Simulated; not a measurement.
# IrSI (model structure) sheet: optical absorption

Aim: how much light one layer of IrSI (model structure) absorbs, and at which energies. The cell was made here by substitution or stacking, whether or not such a phase is known.

Calculated with an electronic-structure code; DFT, PBE, plane-wave PAW, default files, scalar-relativistic, independent-particle optical response without local fields.

## Step 1: Starting point

The cell holds 3 atoms: 1 Ir, 1 I and 1 S. Its edges and angles: a = 3.680 Å, b = 3.680 Å, c = 29.319 Å, α = 90.0°, β = 90.0°, γ = 120.0°. All Co replaced by Ir in a single layer of CoSI. Vacuum lies along c. The height across the vacuum is the one that the program set for its solve, not the one typed.

## Step 2: Relaxation

Spectra hang on bond lengths, so the cell is first brought to its minimum.

This step: DFT, PBE, plane-wave PAW, default files, scalar-relativistic, relaxation.

Input file input.yaml:

```yaml
crystal:
  lattice:
    - [3.67985671, 0.0, 0.0]
    - [-1.841804, 3.18576576, 0.0]
    - [0.0, 0.0, 18.66226539]
  atoms:
    - { symbol: Ir, position: [0.0, 0.0, 0.51584823] }
    - { symbol: I, position: [0.33589816, 0.66410184, 0.42607001] }
    - { symbol: S, position: [0.66656581, 0.33343419, 0.57392999] }
  periodic: [true, true, false]
kpoints:
  mp_grid: { grid: [8, 8, 1] }
scf:
  occupations: { method: fermi_dirac, width: 0.05 }
hamiltonian:
  xc: pbe
  pseudopotentials: { kind: paw }
output:
  forces: true
  stress: true
relax:
  f_tol: 0.02
  max_steps: 50
  cell: {}
```

Started as:

```bash
> dft run input.yaml --threads 4 --pin off --max-ram 8192MiB --backend cpu --events-out ev --progress --plain --runs-dir out
```

Numbers of over 12 decimals in the logs are rounded to 6 here.

The program printed:

```text
Warning: crystal.periodic: the lattice vector that does not repeat stood 0.000° off the slab's normal, 18.662 Å along it as the deck builds it. The run solves the slab on a vector along the normal, 29.319 Å long, with every atom where it was (on the deck's vector they left 15.90 Å outside them, and the widest stretch free of ions among them is 1.68 Å). A fractional position that the run reports is one of the run's ce [...]
crystal.periodic: the lattice vector that does not repeat stood 0.000° off the slab's normal, 18.662 Å along it as the deck builds it. The run solves the slab on a vector along the normal, 29.319 Å long, with every atom where it was (on the deck's vector they left 15.90 Å outside them, and the widest stretch free of ions among them is 1.68 Å). A fractional position that the run reports is one of the run's cell, which [...]
Engine: dft, x86_64-unknown-linux-gnu
Pseudopotentials: kind: paw
Pseudopotential: Ir, paw, valence charge 17, recommended cutoff 420 eV (normal), Ir.paw
Pseudopotential: I, paw, valence charge 17, recommended cutoff 420 eV (normal), I.paw
Pseudopotential: S, paw, valence charge 6, recommended cutoff 420 eV (normal), S.paw
Functional definition: PBE
  parameter kappa = 0.804
  parameter beta = 0.066725
  exchange = pbe_x(kappa = kappa, mu = beta*pi^2/3)
  correlation = pbe_c(beta = beta)
Crystal: 3 atoms, lattice volume = 343.709 Å³
Basis set: ecut = 420 eV, 6733 PW (Γ), exchange–correlation on 50×50×400 points (8 copies of the dense FFT grid, shifted against one another)
Bands: 24, of which v1, the nominal top of the filled ones, is band 20 counted from 1 (19 counted from 0)
Symmetry: 2 space group operations
Space group: Cm (ITA 8), of the structure as read, at distance tolerance 7.0e-5 Å
k-points: 21 of 64 (time reversal used)
Non-local potential: Ir, projectors of the file, l = 0: 3, l = 1: 2, l = 2: 2, l = 3: 1
Non-local potential: I, projectors of the file, l = 0: 2, l = 1: 2, l = 2: 2, l = 3: 2
Non-local potential: S, projectors of the file, l = 0: 2, l = 1: 2, l = 2: 2
PAW form: soft (Blöchl's): semilocal exchange-correlation on the pseudo side does not see the compensation charge
PAW one-centre angular grid: Ir, 590 points (default); XC on 64 Gauss nodes
PAW one-centre angular grid: I, 590 points (default); XC on 64 Gauss nodes
PAW one-centre angular grid: S, 110 points (default); XC on 64 Gauss nodes
Initial density: superposition of atomic densities (neutral atoms: chi_scale 0, normalization atom), corrected by the library's trained network
Initial wavefunctions: pseudopotential atomic-orbital guess
Functional: x = pbe(κ = 0.804, μ = 0.219515), c = pbe(β = 0.066725)
SCF iter   1: F=—  HF=-20350.404690 eV  |F-HF|=—  |Δ(HF+E_count)|=         —  Δρ=2.47e-3  dr2=3.17e-2  ethr=1.77e-3  ⟨swp⟩=16.1  Hψ=4501  notcnv=0
preconditioner: auto → none  [insulator: Δε(μ)=0.639 eV  Ē_g=8.396 eV  σ=0.050 eV  W_gap=1.00  n_scr=16 (ndim 8)  ℏωp=9.4 eV  f_vac=0.774  D(μ)=0.02/eV (n_scr^D=0)  ε∞_Penn≈2.3]
SCF iter   2: F=—  HF=-20350.434540 eV  |F-HF|=—  |Δ(HF+E_count)|=   2.98e-2  Δρ=3.24e-3  dr2=3.41e-1  ethr=7.93e-5  ⟨swp⟩=5.3  Hψ=1625  notcnv=0
SCF iter   3: F=—  HF=-20350.406632 eV  |F-HF|=—  |Δ(HF+E_count)|=   2.79e-2  Δρ=1.20e-3  dr2=3.76e-2  ethr=7.93e-5  ⟨swp⟩=5.3  Hψ=1369  notcnv=0
SCF iter   4: F=—  HF=-20350.403792 eV  |F-HF|=—  |Δ(HF+E_count)|=   2.84e-3  Δρ=6.26e-4  dr2=2.57e-3  ethr=7.93e-5  ⟨swp⟩=2.5  Hψ=752  notcnv=0
SCF iter   5: F=—  HF=-20350.403726 eV  |F-HF|=—  |Δ(HF+E_count)|=   6.57e-5  Δρ=2.46e-4  dr2=8.55e-5  ethr=6.43e-6  ⟨swp⟩=3.1  Hψ=830  notcnv=0
SCF iter   6: F=—  HF=-20350.403849 eV  |F-HF|=—  |Δ(HF+E_count)|=   1.23e-4  Δρ=9.15e-5  dr2=1.47e-5  ethr=2.14e-7  ⟨swp⟩=3.2  Hψ=1063  notcnv=0
SCF iter   7: F=—  HF=-20350.403870 eV  |F-HF|=—  |Δ(HF+E_count)|=   2.09e-5  Δρ=1.72e-5  dr2=2.15e-6  ethr=3.67e-8  ⟨swp⟩=3.2  Hψ=1024  notcnv=0
SCF iter   8: F=-20350.403871 eV  HF=-20350.403871 eV  |F-HF|=1.00e-7  |Δ(HF+E_count)|=   1.17e-6  Δρ=4.91e-6  dr2=5.09e-8  ethr=2.50e-10  ⟨swp⟩=6.0  Hψ=2999  notcnv=0
SCF 1 converged in 8 iterations: F = -20350.403871 eV  dr2 = 5.09e-8
  greatest PAW one-centre occupation: 1.000 electrons in one spin orbital (limit 2), on the Ir atom at site 0 (counted from 0), in its partial waves of l = 0
relax step   1: F+E_penalty+E_count = -20350.40387111 eV  Δ(F+E_penalty+E_count) = +0.000e0 eV  max|allowed force component| = 6.859e-1 eV/Å  Δτ_max = 0.0000 Å  P = +1.098 N/m  Ω = 343.709 Å³  fix = [c, alpha, beta]  reactions: c +0.000 N/m; alpha +0.000, beta +0.000 N/m/rad  (8 SCF iters, dr2 threshold 1.00e-7 eV, accepted)
Crystal: 3 atoms, lattice volume = 338.645 Å³
Basis set: ecut = 420 eV, 6513 PW (Γ), exchange–correlation on 50×50×400 points (8 copies of the dense FFT grid, shifted against one another)
Initial density: handed on by an earlier stage of this run
Initial wavefunctions: those handed on with the density
iter 1 solved again at ethr=5.22e-4 eV; its pass at ethr=3.10e-3 eV (dr2=2.09e-1 eV) is discarded
SCF iter   1: F=—  HF=-20350.427125 eV  |F-HF|=—  |Δ(HF+E_count)|=         —  Δρ=4.28e-3  dr2=2.09e-1  ethr=5.22e-4  ⟨swp⟩=1.9  Hψ=4176  notcnv=0
preconditioner: auto → none  [insulator: Δε(μ)=0.839 eV  Ē_g=8.123 eV  σ=0.050 eV  W_gap=1.00  n_scr=16 (ndim 8)  ℏωp=9.5 eV  f_vac=0.767  D(μ)=0.00/eV (n_scr^D=0)  ε∞_Penn≈2.4]
SCF iter   2: F=—  HF=-20350.773319 eV  |F-HF|=—  |Δ(HF+E_count)|=   3.46e-1  Δρ=1.01e-2  dr2=4.87e0  ethr=5.22e-4  ⟨swp⟩=6.7  Hψ=1996  notcnv=0  recentre
SCF iter   3: F=—  HF=-20350.410705 eV  |F-HF|=—  |Δ(HF+E_count)|=   3.63e-1  Δρ=3.01e-3  dr2=5.90e-2  ethr=5.22e-4  ⟨swp⟩=5.7  Hψ=1753  notcnv=0
SCF iter   4: F=—  HF=-20350.404774 eV  |F-HF|=—  |Δ(HF+E_count)|=   5.93e-3  Δρ=1.89e-3  dr2=6.42e-3  ethr=1.48e-4  ⟨swp⟩=3.0  Hψ=815  notcnv=0
SCF iter   5: F=—  HF=-20350.404224 eV  |F-HF|=—  |Δ(HF+E_count)|=   5.50e-4  Δρ=5.54e-4  dr2=9.99e-4  ethr=1.61e-5  ⟨swp⟩=3.3  Hψ=1063  notcnv=0
SCF iter   6: F=—  HF=-20350.404077 eV  |F-HF|=—  |Δ(HF+E_count)|=   1.48e-4  Δρ=2.55e-4  dr2=1.56e-4  ethr=2.50e-6  ⟨swp⟩=2.7  Hψ=951  notcnv=0
SCF iter   7: F=—  HF=-20350.404084 eV  |F-HF|=—  |Δ(HF+E_count)|=   7.03e-6  Δρ=1.13e-4  dr2=5.46e-5  ethr=3.89e-7  ⟨swp⟩=3.1  Hψ=898  notcnv=0
SCF iter   8: F=—  HF=-20350.404077 eV  |F-HF|=—  |Δ(HF+E_count)|=   6.77e-6  Δρ=3.19e-5  dr2=1.38e-5  ethr=1.36e-7  ⟨swp⟩=3.4  Hψ=972  notcnv=0
SCF iter   9: F=—  HF=-20350.404075 eV  |F-HF|=—  |Δ(HF+E_count)|=   1.37e-6  Δρ=1.09e-5  dr2=5.10e-7  ethr=3.45e-8  ⟨swp⟩=2.5  Hψ=820  notcnv=0
[...]
SCF iter   3: F=—  HF=-20350.435190 eV  |F-HF|=—  |Δ(HF+E_count)|=   7.33e-2  Δρ=1.56e-3  dr2=1.40e-2  ethr=1.21e-4  ⟨swp⟩=5.3  Hψ=1393  notcnv=0
SCF iter   4: F=—  HF=-20350.433725 eV  |F-HF|=—  |Δ(HF+E_count)|=   1.46e-3  Δρ=9.09e-4  dr2=1.32e-3  ethr=3.50e-5  ⟨swp⟩=2.1  Hψ=615  notcnv=0
SCF iter   5: F=—  HF=-20350.433579 eV  |F-HF|=—  |Δ(HF+E_count)|=   1.46e-4  Δρ=2.42e-4  dr2=9.28e-5  ethr=3.29e-6  ⟨swp⟩=3.5  Hψ=1059  notcnv=0
SCF iter   6: F=—  HF=-20350.433566 eV  |F-HF|=—  |Δ(HF+E_count)|=   1.26e-5  Δρ=7.63e-5  dr2=1.77e-5  ethr=2.32e-7  ⟨swp⟩=3.2  Hψ=1122  notcnv=0
SCF iter   7: F=—  HF=-20350.433557 eV  |F-HF|=—  |Δ(HF+E_count)|=   8.66e-6  Δρ=2.79e-5  dr2=1.17e-6  ethr=4.43e-8  ⟨swp⟩=2.8  Hψ=984  notcnv=0
SCF iter   8: F=—  HF=-20350.433520 eV  |F-HF|=—  |Δ(HF+E_count)|=   3.76e-5  Δρ=8.53e-6  dr2=1.50e-7  ethr=2.92e-9  ⟨swp⟩=3.4  Hψ=1039  notcnv=0
SCF iter   9: F=—  HF=-20350.433520 eV  |F-HF|=—  |Δ(HF+E_count)|=  4.44e-10  Δρ=2.51e-6  dr2=6.89e-9  ethr=3.74e-10  ⟨swp⟩=3.0  Hψ=1044  notcnv=0
SCF iter  10: F=—  HF=-20350.433520 eV  |F-HF|=—  |Δ(HF+E_count)|=   1.31e-9  Δρ=6.36e-7  dr2=1.14e-9  ethr=1.72e-11  ⟨swp⟩=3.6  Hψ=1195  notcnv=0
SCF iter  11: F=—  HF=-20350.433520 eV  |F-HF|=—  |Δ(HF+E_count)|=  3.64e-11  Δρ=2.87e-7  dr2=7.41e-10  ethr=2.86e-12  ⟨swp⟩=3.3  Hψ=1001  notcnv=0
SCF iter  12: F=—  HF=-20350.433520 eV  |F-HF|=—  |Δ(HF+E_count)|=  7.28e-12  Δρ=8.34e-8  dr2=6.80e-11  ethr=1.85e-12  ⟨swp⟩=2.7  Hψ=682  notcnv=0
SCF iter  13: F=-20350.433520 eV  HF=-20350.433520 eV  |F-HF|=5.09e-11  |Δ(HF+E_count)|=  1.13e-10  Δρ=3.13e-8  dr2=2.71e-12  ethr=1.00e-12  ⟨swp⟩=9.6  Hψ=3019  notcnv=0
SCF 3 converged in 13 iterations: F = -20350.433520 eV  dr2 = 2.71e-12
relax step   3: F+E_penalty+E_count = -20350.43351967 eV  Δ(F+E_penalty+E_count) = -2.965e-2 eV  max|allowed force component| = 4.923e-2 eV/Å  Δτ_max = 0.0620 Å  P = -0.353 N/m  Ω = 341.888 Å³  energy of the carried Pulay correction = +7.107e-5 eV  fix = [c, alpha, beta]  reactions: c -0.000 N/m; alpha +0.000, beta -0.000 N/m/rad  (13 SCF iters, accepted)
[...]
relax step   4: F+E_penalty+E_count = -20350.43506430 eV  Δ(F+E_penalty+E_count) = -1.545e-3 eV  max|allowed force component| = 1.174e-1 eV/Å  Δτ_max = 0.0118 Å  P = -0.257 N/m  Ω = 339.942 Å³  energy of the carried Pulay correction = +1.474e-4 eV  fix = [c, alpha, beta]  reactions: c -0.000 N/m; alpha -0.000, beta +0.000 N/m/rad  (7 SCF iters, dr2 threshold 1.95e-7 eV, accepted)
[...]
relax step   5: F+E_penalty+E_count = -20350.43652184 eV  Δ(F+E_penalty+E_count) = -1.458e-3 eV  max|allowed force component| = 9.873e-2 eV/Å  Δτ_max = 0.0158 Å  P = -0.107 N/m  Ω = 337.446 Å³  energy of the carried Pulay correction = +2.460e-4 eV  fix = [c, alpha, beta]  reactions: c -0.000 N/m; alpha +0.000, beta -0.000 N/m/rad  (8 SCF iters, dr2 threshold 3.00e-7 eV, accepted)
[...]
relax step   6: F+E_penalty+E_count = -20350.43703596 eV  Δ(F+E_penalty+E_count) = -5.141e-4 eV  max|allowed force component| = 8.589e-4 eV/Å  Δτ_max = 0.0064 Å  P = -0.010 N/m  Ω = 336.460 Å³  energy of the carried Pulay correction = +2.852e-4 eV  fix = [c, alpha, beta]  reactions: c -0.000 N/m; alpha +0.000, beta -0.000 N/m/rad  (7 SCF iters, dr2 threshold 3.00e-7 eV, accepted)
Initial wavefunctions: pseudopotential atomic-orbital guess (no wavefunctions were taken with the density)
iter 1 solved again at ethr=5.26e-7 eV; its pass at ethr=3.10e-3 eV (dr2=2.10e-4 eV) is discarded
SCF iter   1: F=—  HF=-20350.436814 eV  |F-HF|=—  |Δ(HF+E_count)|=         —  Δρ=1.80e-5  dr2=2.57e-7  ethr=5.26e-7  ⟨swp⟩=5.1  Hψ=6374  notcnv=0
eigensolver tolerance schedule: the retry pair's looser diagonalisation over-reported the residual by 817.65 of it (diagonalisation noise at 0.16 of the residual, at the tolerance the schedule requests for it); recorded, not acted on — ethr = c·dr2/N_el stays at c = 1.0e-1
preconditioner: auto → none  [insulator: Δε(μ)=0.716 eV  Ē_g=8.306 eV  σ=0.050 eV  W_gap=1.00  n_scr=16 (ndim 8)  ℏωp=9.5 eV  f_vac=0.770  D(μ)=0.01/eV (n_scr^D=0)  ε∞_Penn≈2.3]
SCF iter   2: F=—  HF=-20350.436744 eV  |F-HF|=—  |Δ(HF+E_count)|=   7.05e-5  Δρ=1.11e-5  dr2=1.66e-6  ethr=6.43e-10  ⟨swp⟩=4.2  Hψ=1440  notcnv=0
SCF iter   3: F=—  HF=-20350.436744 eV  |F-HF|=—  |Δ(HF+E_count)|=   4.01e-8  Δρ=9.04e-6  dr2=2.05e-6  ethr=6.43e-10  ⟨swp⟩=4.0  Hψ=1157  notcnv=0
SCF iter   4: F=—  HF=-20350.436743 eV  |F-HF|=—  |Δ(HF+E_count)|=   1.45e-7  Δρ=4.22e-6  dr2=1.66e-7  ethr=6.43e-10  ⟨swp⟩=2.3  Hψ=655  notcnv=0
SCF iter   5: F=—  HF=-20350.436743 eV  |F-HF|=—  |Δ(HF+E_count)|=   1.35e-8  Δρ=1.40e-6  dr2=6.45e-9  ethr=4.15e-10  ⟨swp⟩=2.3  Hψ=651  notcnv=0
SCF iter   6: F=—  HF=-20350.436743 eV  |F-HF|=—  |Δ(HF+E_count)|=   1.19e-9  Δρ=5.21e-7  dr2=3.15e-10  ethr=1.61e-11  ⟨swp⟩=3.0  Hψ=1054  notcnv=0
SCF iter   7: F=—  HF=-20350.436743 eV  |F-HF|=—  |Δ(HF+E_count)|=  1.46e-10  Δρ=1.89e-7  dr2=3.08e-11  ethr=1.00e-12  ⟨swp⟩=3.9  Hψ=1216  notcnv=0
SCF iter   8: F=-20350.436743 eV  HF=-20350.436743 eV  |F-HF|=1.09e-11  |Δ(HF+E_count)|=  5.09e-11  Δρ=3.99e-8  dr2=2.06e-12  ethr=1.00e-12  ⟨swp⟩=8.9  Hψ=3038  notcnv=0
SCF 7 converged in 8 iterations: F = -20350.436743 eV  dr2 = 2.06e-12
relax step   7: F+E_penalty+E_count = -20350.43674338 eV  Δ(F+E_penalty+E_count) = +2.926e-4 eV  max|allowed force component| = 7.955e-4 eV/Å  Δτ_max = 0.0000 Å  P = -0.008 N/m  Ω = 336.460 Å³  fix = [c, alpha, beta]  reactions: c -0.000 N/m; alpha +0.000, beta -0.000 N/m/rad  stress off target by 8.79e-3 N/m on what of the cell is left free  SCF on the basis re-selected at this cell (its energy is not comparable with the rows above)  (8 SCF iters)
basis re-selected at this cell: Δ(F+E_penalty+E_count) = +2.926e-4 eV, ΔP = +0.002 N/m vs the last step (what re-selecting the basis moved, of the pressure what is left beyond the Pulay correction that the steps carried, after the strain that the cell walked since its last selection, with what the two solves' SCF thresholds leave and, on support functions, any second-order correction that the steps lacked; it is no m [...]
SCF converged after 8 iterations
Free energy (F): -20350.436743 eV
Harris-Foulkes:  -20350.436743 eV  (|F-HF|=1.09e-11)
Internal energy: -20350.436595 eV  (E = F + TS)
E sigma→0 (E₀):  -20350.436669 eV
Entropy (-TS):   -0.000149 eV (-0.050 meV/atom)
Fermi energy:    -4.539001 eV
--- Per-component energies (eV) ---
  E_band       = -1244.759090
  E_kinetic    = 919.502586
  E_local      = -78416.379525  (includes V_loc(G=0)·N_el)
  E_nonlocal   = 11.426274
  E_hartree    = 38704.617422
  E_xc         = -492.106525
  E_vxc        = -514.738342  (∫ρ·V_xc dr)
  E_paw        = -14640.293478  (= ΣΔE_a)
  E_vpaw       = -653.804956  (= ΣTr[D̂ρ^β])
  E_aug_tail   = 0.000052  (compensation charges beyond the density's cutoff)
  E_ewald      = 33562.796598
  E_smearing   = -0.000149  (= −TS)
  E_closure    = 0.000000  (closes the sum)
  Σ components = -20350.436743   (vs F -20350.436743, Δ=0.00e0)
--- Forces (eV/Å), atoms counted from 1 ---
  atom   1  Ir     0.00001531    -0.00000883    -0.00079540
  atom   2  I      0.00037254    -0.00021494     0.00078134
  atom   3  S     -0.00038792     0.00022381     0.00001423
  max |Σ_I F_I| component: 1.69e-7 eV/Å
--- 2D stress c σ (N/m, compression-positive) ---
       -0.008111      -0.000389       0.000000
       -0.000389      -0.008561      -0.000000
        0.000000      -0.000000      -0.000000
  P = ½ c Tr σ = -0.0083 N/m
--- Relaxed structure (6 steps of the walk, 5 accepted, 1 SCFs on fresh bases) ---
  F+E_penalty+E_count = -20350.43674338 eV   max|allowed force component| = 7.955e-4 eV/Å   (the final SCF, on the basis selected at the relaxed cell)
  cell:  # Å, volume = 336.4595 Å³
    - [3.640239, 0.00104323, 0]
    - [-1.821072, 3.151990, 0]
    - [0, 0, 29.318804]
  atoms:
    - { symbol: Ir, position: [0.000825085, -0.000825085, 0.329223] }
    - { symbol: I, position: [0.334138, 0.665862, 0.267968] }
    - { symbol: S, position: [0.667501, 0.332499, 0.367689] }
```

Run time: 20 s. Hardware: 4 threads of Intel Xeon Platinum 8488C (Sapphire Rapids), shared host; peak memory 0.75 GiB.

With the open boundary the program solves in a cell lengthened to 29.3 Å along the normal; volumes below are of that cell.

Step by step:

```tsv
step	energy less that of the first step (eV)	largest force component (eV/Å)	volume (Å³)
1	0.0000	0.6859	343.71
2	-0.0002	0.8773	338.65
3	-0.0296	0.0492	341.89
4	-0.0312	0.1174	339.94
5	-0.0327	0.0987	337.45
6	-0.0332	0.0009	336.46
7*	-0.0329	0.0008	336.46
```

Relaxation steps marked * repeat the geometry before them on a plane-wave basis chosen anew for their cell, so energy and pressure can jump there. Relaxation step 2 was tried and not accepted.

Forces are held to the 2 operations that the run works with; a distortion that breaks them can't arise in this run.

```tsv
cell as run	before	after	change
a (Å)	3.680	3.640	-1.1 %
b (Å)	3.680	3.640	-1.1 %
γ (°)	120.03	120.00	-0.0 %
```

The atoms that moved most (Å, along periodic axes as changes of fractional coordinates times the final cell, across vacuum about the mean position):

```tsv
atom	dx	dy	dz	length
I2	-0.010	0.006	-0.095	0.096
S3	0.005	-0.003	0.069	0.070
Ir1	0.005	-0.003	0.026	0.026
```

The relaxed structure:

```
Ir I S
1.0
     3.64024    0.00104    0.00000
    -1.82107    3.15199    0.00000
     0.00000    0.00000   29.31880
Ir I S
1 1 1
Direct
  0.00083 0.99917 0.32922
  0.33414 0.66586 0.26797
  0.66750 0.33250 0.36769
```

The relaxation ends with a largest force component of 8.0e-4 eV/Å.

[end of part 1 of 2]

[Logs are printed without paths, hosts, clocks, repeated set-up lines and the standing remarks that a program may print on its own settings, such as how far it seeks lower states.]

[Hosts, paths, dates, database ids (printed as entryN), source tags and the programs' standing remarks are cut or masked in the printed files.]
